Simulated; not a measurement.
**Moving the knobs of a GW run on SnS2 (I-42d)**

Aim: change settings of a G0W0 run on SnS2 (I-42d) and see what moves.

Method: G0W0 on LDA, plane waves, PAW; PAW set soft_1.

## (1) Set-up

The structure is tetragonal, space group I-42d (No. 122). The conventional cell has a = 5.926 Å, b = 5.926 Å, c = 9.822 Å, α = 90.00°, β = 90.00°, γ = 90.00°. Nearest to Sn lie 4 S at 2.41 Å. S has 2 Sn at 2.41 Å nearest. Farther neighbours and most contacts between anions are not listed.

The cell and positions are those that the Materials Project relaxed with its own functionals (PBE, PBE+U or r2SCAN), kept fixed. This is not the form that SnS2 usually takes at ambient conditions.

## (2) The base run: 4×4×4 mesh, 476 empty bands, screening to 114 eV, PAW set soft_1 files

Now the one-shot GW correction: screening in the RPA, then the self-energy of the levels asked for. This step takes PAW set soft_1 files.

Contents of input.yaml:

```yaml
crystal:
  lattice:
    - [-2.9632485248, 2.9632485248, 4.9111193577]
    - [2.9632485248, -2.9632485248, 4.9111193577]
    - [2.9632485248, 2.9632485248, -4.9111193577]
  atoms:
    - { symbol: Sn, position: [0.75, 0.25, 0.5] }
    - { symbol: Sn, position: [0.0, 0.0, 0.0] }
    - { symbol: S, position: [0.875, 0.880262, 0.505262] }
    - { symbol: S, position: [0.119738, 0.625, 0.994738] }
    - { symbol: S, position: [0.375, 0.369738, 0.494738] }
    - { symbol: S, position: [0.630262, 0.125, 0.005262] }
kpoints:
  mp_grid: { grid: [4, 4, 4] }
hamiltonian:
  xc: lda
  pseudopotentials: { kind: paw, paw: { folder: soft_1 }, xc_functional: pbe }
scf:
  occupations: { method: fixed }
gw:
  n_empty_bands: 476
  ecut_chi: 114
  qp_bands: [v2, c2]
  qp_kpoints: band_edges
  screening: { model: contour_deformation }
```

The run is started by

```console
$ dft run input.yaml --threads 2 --pin off --max-ram 73728MiB --backend cuda --events-out ev --progress --plain --runs-dir out --devices 1 --max-vram 13GiB
```

Numbers of over 12 decimals in the logs are rounded to 6 here.

The program printed:

```text
GPUs: using 1 of 1 available (devices: 1).
Engine: dft, x86_64-unknown-linux-gnu
Pseudopotentials: kind: paw
Pseudopotential: Sn, paw, valence charge 14, recommended cutoff 420 eV (normal), soft_1/Sn.paw
Pseudopotential: S, paw, valence charge 6, recommended cutoff 420 eV (normal), soft_1/S.paw
Functional definition: SPW92
  exchange = slater_x
  correlation = pw_c
device memory: the entry about to start is reckoned to put 1.5 GiB on a device that reports 37.3 GiB free (of which the cap on the GPU budget leaves the run 13.0 GiB)
GPU FFT provider: cuFFT
GPU libraries: cuBLAS 13.8.2, cuFFT 12.4.0, cuSOLVER 12.3.4
Crystal: 6 atoms, lattice volume = 172.495 Å³
Basis set: ecut = 420 eV, 3365 PW (Γ)
Bands: 32, of which v1, the nominal top of the filled ones, is band 26 counted from 1 (25 counted from 0)
Symmetry: 8 space group operations
Space group: I-42d (ITA 122), of the structure as read, at distance tolerance 5.6e-5 Å
k-points: 13 of 64 (time reversal used)
Non-local potential: Sn, projectors of the file, l = 0: 2, l = 1: 2, l = 2: 2, l = 3: 1
Non-local potential: S, projectors of the file, l = 0: 2, l = 1: 2, l = 2: 1
PAW form: soft (Blöchl's): semilocal exchange-correlation on the pseudo side does not see the compensation charge
PAW frozen core: Sn, regenerated for the run's functional, and the local potential with it (the file was generated under x = pbe(κ = 0.804, μ = 0.219515), c = pbe(β = 0.066725))
PAW frozen core: S, regenerated for the run's functional, and the local potential with it (the file was generated under x = pbe(κ = 0.804, μ = 0.219515), c = pbe(β = 0.066725))
PAW one-centre angular grid: Sn, 590 points (default); XC on 64 Gauss nodes
PAW one-centre angular grid: S, 110 points (default); XC on 64 Gauss nodes
Initial density: superposition of atomic densities (chi_scale 0.1, normalization cell, long waves kept (reshape's long-wave potential 0.02 eV rms))
Initial wavefunctions: pseudopotential atomic-orbital guess
GPU buffer pool allocated for 91125 grid points (all kernels)
GPU transforms: local potential and band sums: pruned to the plane-wave sphere, on 45×45×45
Functional: x = slater, c = lda
SCF iter   1: F=—  HF=-15239.300609 eV  |F-HF|=—  |Δ(HF+E_count)|=         —  Δρ=2.85e-2  dr2=1.44e0  ethr=3.10e-3  ⟨swp⟩=5.0  Hψ=1775  notcnv=0  defer=23
preconditioner: auto → Resta (q_TF=auto, 2.234 Å⁻¹)  ε∞=4.2  [insulator: Δε(μ)=1.842 eV  Ē_g=8.959 eV  n_scr=34 (ndim 8)  ℏωp=16.0 eV  f_vac=0.012  ε∞_Penn≈4.2]
SCF iter   2: F=—  HF=-15238.912902 eV  |F-HF|=—  |Δ(HF+E_count)|=   3.88e-1  Δρ=1.51e-2  dr2=3.86e-1  ethr=2.77e-3  ⟨swp⟩=2.0  Hψ=542  notcnv=0  defer=44
SCF iter   3: F=—  HF=-15238.806538 eV  |F-HF|=—  |Δ(HF+E_count)|=   1.06e-1  Δρ=2.35e-3  dr2=1.28e-2  ethr=7.43e-4  ⟨swp⟩=2.5  Hψ=586  notcnv=0  defer=52
[...]
NSCF: frozen V_eff on 1 k-points
SCF converged after 8 iterations
Free energy (F): -15238.806307 eV
Harris-Foulkes:  -15238.806307 eV  (|F-HF|=1.62e-8)
Internal energy: -15238.806307 eV  (E = F + TS)
E sigma→0 (E₀):  -15238.806307 eV
Fermi energy:    3.550109 eV
--- Per-component energies (eV) ---
  E_band       = -387.626624
  E_kinetic    = 756.813971
  E_local      = -3917.714705  (includes V_loc(G=0)·N_el)
  E_nonlocal   = 442.925953
  E_hartree    = 1757.703097
  E_xc         = -597.801161
  E_vxc        = -487.827932  (∫ρ·V_xc dr)
  E_paw        = -10761.956038  (= ΣΔE_a)
  E_vpaw       = -697.230592  (= ΣTr[D̂ρ^β])
  E_aug_tail   = 0.000562  (compensation charges beyond the density's cutoff)
  E_ewald      = -2920.240559
  E_core_change = 1.462573  (= ΣΔE_core)
  E_smearing   = -0.000000  (= −TS)
  E_closure    = 0.000000  (closes the sum)
  Σ components = -15238.806307   (vs F -15238.806307, Δ=0.00e0)
--- Band table (eV; the first three rows and the last of 13) ---
  k-point 0: bands = [... 22 lower, 2.1501, 3.2847, 3.2847, 3.5501, 5.2632, 6.4729, 6.7026, 8.6523, ... 2 higher]
  k-point 1: bands = [... 22 lower, 2.5171, 2.9135, 3.1152, 3.2363, 5.9912, 6.4665, 7.4413, 8.2277, ... 2 higher]
  k-point 2: bands = [... 22 lower, 2.9124, 2.9124, 3.3698, 3.3698, 5.9165, 5.9165, 7.9534, 7.9534, ... 2 higher]
  k-point 12: bands = [... 22 lower, 2.0807, 2.0807, 3.1747, 3.1747, 6.0712, 6.0712, 6.8146, 6.8146, ... 2 higher]
--- G₀W₀: contour deformation, 6 samples at zero and on the imaginary axis and 2 off it, 64 q-points, 476 empty bands' worth ---
  eigenvalues of the whole cell's RPA ε∞ on this k-mesh (on a slab, of 1 + 4πα/V) = 5.3681, 5.3681, 5.8477; static W/v taken at q = 0 is 0.181131
  bands read: the sum over 502 bands ends inside a degenerate multiplet in 1 slot, whose members it reads at an even weight; the widest, k=8: bands 502 to 503 (counted from 1) at 1/2 each
  gw.qp_kpoints: band_edges: 13 of 13 stored k-points solved, in 1 pass; an edge of the gap read off the rows below is read off those points alone
    ik  band        ε_KS         Σx   Σc(E_QP)       V_xc       Z   E_QP_lin       E_QP  E_QP is
     0    25      3.2847   -18.1070     2.0983   -15.4136  0.7278     2.6811     2.6896  root
     0    26      3.5501   -18.3337     2.1094   -15.6308  0.7301     2.9486     2.9566  root
     0    27      5.2632   -10.2522    -3.4407   -14.3330  0.7681     5.9092     5.9034  root
     0    28      6.4729    -9.7380    -3.9578   -14.4477  0.7575     7.2368     7.2246  root
     1    25      3.1152   -17.6658     2.3259   -14.7138  0.7224     2.4784     2.4893  root
     1    26      3.2363   -17.9157     2.2879   -14.9941  0.7237     2.5921     2.6027  root
     1    27      5.9912   -11.3704    -3.7171   -15.8047  0.7531     6.7180     6.7084  root
     1    28      6.4665   -10.2317    -3.9728   -14.9651  0.7567     7.2394     7.2270  root
[...]
12    25      3.1747   -17.8362     2.5781   -14.5807  0.7174     2.4842     2.4974  root
    12    26      3.1747   -17.8362     2.5781   -14.5807  0.7174     2.4842     2.4974  root
    12    27      6.0712   -10.4315    -3.8816   -15.0910  0.7630     6.8606     6.8490  root
    12    28      6.0712   -10.4315    -3.8816   -15.0910  0.7630     6.8606     6.8490  root
```

Elapsed: 50 s, on 1 × NVIDIA H100 80GB HBM3 (shared by 6 runs) with 2 threads of AMD EPYC 7R13 (Zen 3), shared host; peak memory 2 GiB.

This step gave:

```
bands summed                                 : 502
RPA ε∞ on this mesh (eigenvalues)            : 5.368, 5.368, 5.848
plane waves in the screening matrix          : 485
q-points in the mesh                         : 64
G0W0 gap on the mesh                         : 2.947 eV
k of the valence top                         : 0, 0, 0
k of the conduction bottom                   : 0, 0, 0
starting gap on the mesh                     : 1.713 eV
Z at the valence top                         : 0.7301
Z at the conduction bottom                   : 0.7681
least direct G0W0 gap on the computed points : 2.947 eV
```

The gap on the mesh goes from 1.71 eV to 2.95 eV, a correction of +1.23 eV. Between the two edge states, bare exchange in place of the xc potential would open the gap by 6.78 eV, and correlation takes back 5.55 eV.

## (3) Variant: larger pair-density box

input.yaml, as its differences from that of step 2:

```diff
@@ -20,4 +20,4 @@
 gw:
-  n_empty_bands: 476
-  ecut_chi: 114
+  n_empty_bands: 391
+  ecut_chi: 100
   qp_bands: [v2, c2]
@@ -25 +25,2 @@
   screening: { model: contour_deformation }
+  ecutfock_ratio: 2
```

The program printed:

```text
GPUs: using 1 of 1 available (devices: 1).
[...]
GPU FFT provider: cuFFT
GPU libraries: cuBLAS 13.8.2, cuFFT 12.4.0, cuSOLVER 12.3.4
Crystal: 6 atoms, lattice volume = 172.495 Å³
Basis set: ecut = 420 eV, 3365 PW (Γ)
Bands: 32, of which v1, the nominal top of the filled ones, is band 26 counted from 1 (25 counted from 0)
Symmetry: 8 space group operations
[...]
k-points: 13 of 64 (time reversal used)
[...]
GPU buffer pool allocated for 91125 grid points (all kernels)
[...]
SCF iter   1: F=—  HF=-15239.300609 eV  |F-HF|=—  |Δ(HF+E_count)|=         —  Δρ=2.85e-2  dr2=1.44e0  ethr=3.10e-3  ⟨swp⟩=5.0  Hψ=1775  notcnv=0  defer=23
[...]
SCF iter   8: F=-15238.806307 eV  HF=-15238.806307 eV  |F-HF|=1.62e-8  |Δ(HF+E_count)|=   1.11e-7  Δρ=4.93e-6  dr2=4.93e-8  ethr=1.92e-10  ⟨swp⟩=11.2  Hψ=2199  notcnv=0
SCF 1 converged in 8 iterations: F = -15238.806307 eV  dr2 = 4.93e-8
[...]
NSCF: frozen V_eff on 13 k-points, pencils in batches of 32, up to order 128
[...]
NSCF: frozen V_eff on 13 k-points
G₀W₀ screening: q 1/13
[... further progress lines ...]
[...]
SCF converged after 8 iterations
Free energy (F): -15238.806307 eV
[...]
Internal energy: -15238.806307 eV  (E = F + TS)
E sigma→0 (E₀):  -15238.806307 eV
Fermi energy:    3.550109 eV
[...]
--- Band table (eV; the first three rows and the last of 13) ---
  k-point 0: bands = [... 22 lower, 2.1501, 3.2847, 3.2847, 3.5501, 5.2632, 6.4729, 6.7026, 8.6523, ... 2 higher]
  k-point 1: bands = [... 22 lower, 2.5171, 2.9135, 3.1152, 3.2363, 5.9912, 6.4665, 7.4413, 8.2277, ... 2 higher]
  k-point 2: bands = [... 22 lower, 2.9124, 2.9124, 3.3698, 3.3698, 5.9165, 5.9165, 7.9534, 7.9534, ... 2 higher]
  k-point 12: bands = [... 22 lower, 2.0807, 2.0807, 3.1747, 3.1747, 6.0712, 6.0712, 6.8146, 6.8146, ... 2 higher]
[...]
0    25      3.2847   -18.1070     2.1569   -15.4136  0.7285     2.7414     2.7482  root
     0    26      3.5501   -18.3337     2.1689   -15.6308  0.7309     3.0098     3.0162  root
     0    27      5.2632   -10.2522    -3.3889   -14.3330  0.7687     5.9621     5.9551  root
     0    28      6.4729    -9.7380    -3.9070   -14.4477  0.7580     7.2895     7.2754  root
     1    25      3.1152   -17.6658     2.3793   -14.7138  0.7230     2.5337     2.5426  root
     1    26      3.2363   -17.9157     2.3440   -14.9941  0.7243     2.6501     2.6587  root
     1    27      5.9912   -11.3704    -3.6581   -15.8047  0.7537     6.7789     6.7674  root
     1    28      6.4665   -10.2317    -3.9194   -14.9651  0.7572     7.2948     7.2803  root
[...]
12    25      3.1747   -17.8362     2.6322   -14.5807  0.7180     2.5404     2.5515  root
    12    26      3.1747   -17.8362     2.6322   -14.5807  0.7180     2.5404     2.5515  root
    12    27      6.0712   -10.4315    -3.8284   -15.0910  0.7635     6.9156     6.9021  root
    12    28      6.0712   -10.4315    -3.8284   -15.0910  0.7635     6.9156     6.9021  root
```

Run time: 61 s. Hardware: 1 × NVIDIA H100 80GB HBM3 (shared by 6 runs) with 2 threads; peak memory 1.7 GiB; 82 s of CPU time.

The G0W0 gap on the mesh is 2.939 eV.

Against the base:

```csv
setting,base,variant
empty bands,476,391
screening cutoff (eV),114,100
ecutfock ratio,-,2
```

```csv
quantity,variant,base
starting gap on the mesh,1.713,1.713
G0W0 gap on the mesh,2.939,2.947
least direct G0W0 gap on the computed points,2.939,2.947
Z at the valence top,0.731,0.730
Z at the conduction bottom,0.769,0.768
```

## (4) Results

```
base                    : 2.95 eV, 50 s
larger pair-density box : 2.94 eV, 61 s
```

What this shows: Larger pair-density box: the gap moves by −0.01 eV. The variant differs from the base in empty bands, screening cutoff and ecutfock ratio together, so the change can't be laid to one of them. All runs here use a coarse mesh and modest cutoffs; they test settings and are not final values. The many-body steps are scalar-relativistic: spin-orbit coupling is not in them.

[Paths, hosts, dates, memory and timing lines, banners, echoed tables and standing remarks are left out of the program output.]

[Logs are printed without paths, hosts, clocks, repeated set-up lines and the standing remarks that a program may print on its own settings, such as how far it seeks lower states.]

[Runs of the session that timed out or met a known fault of the program may be left out.]

[Cells called generated may have been cut or substituted from an entry of the Crystallography Open Database or the Materials Project.]

[Hosts, paths, dates, database ids (printed as entryN), source tags and the programs' standing remarks are cut or masked in the printed files.]
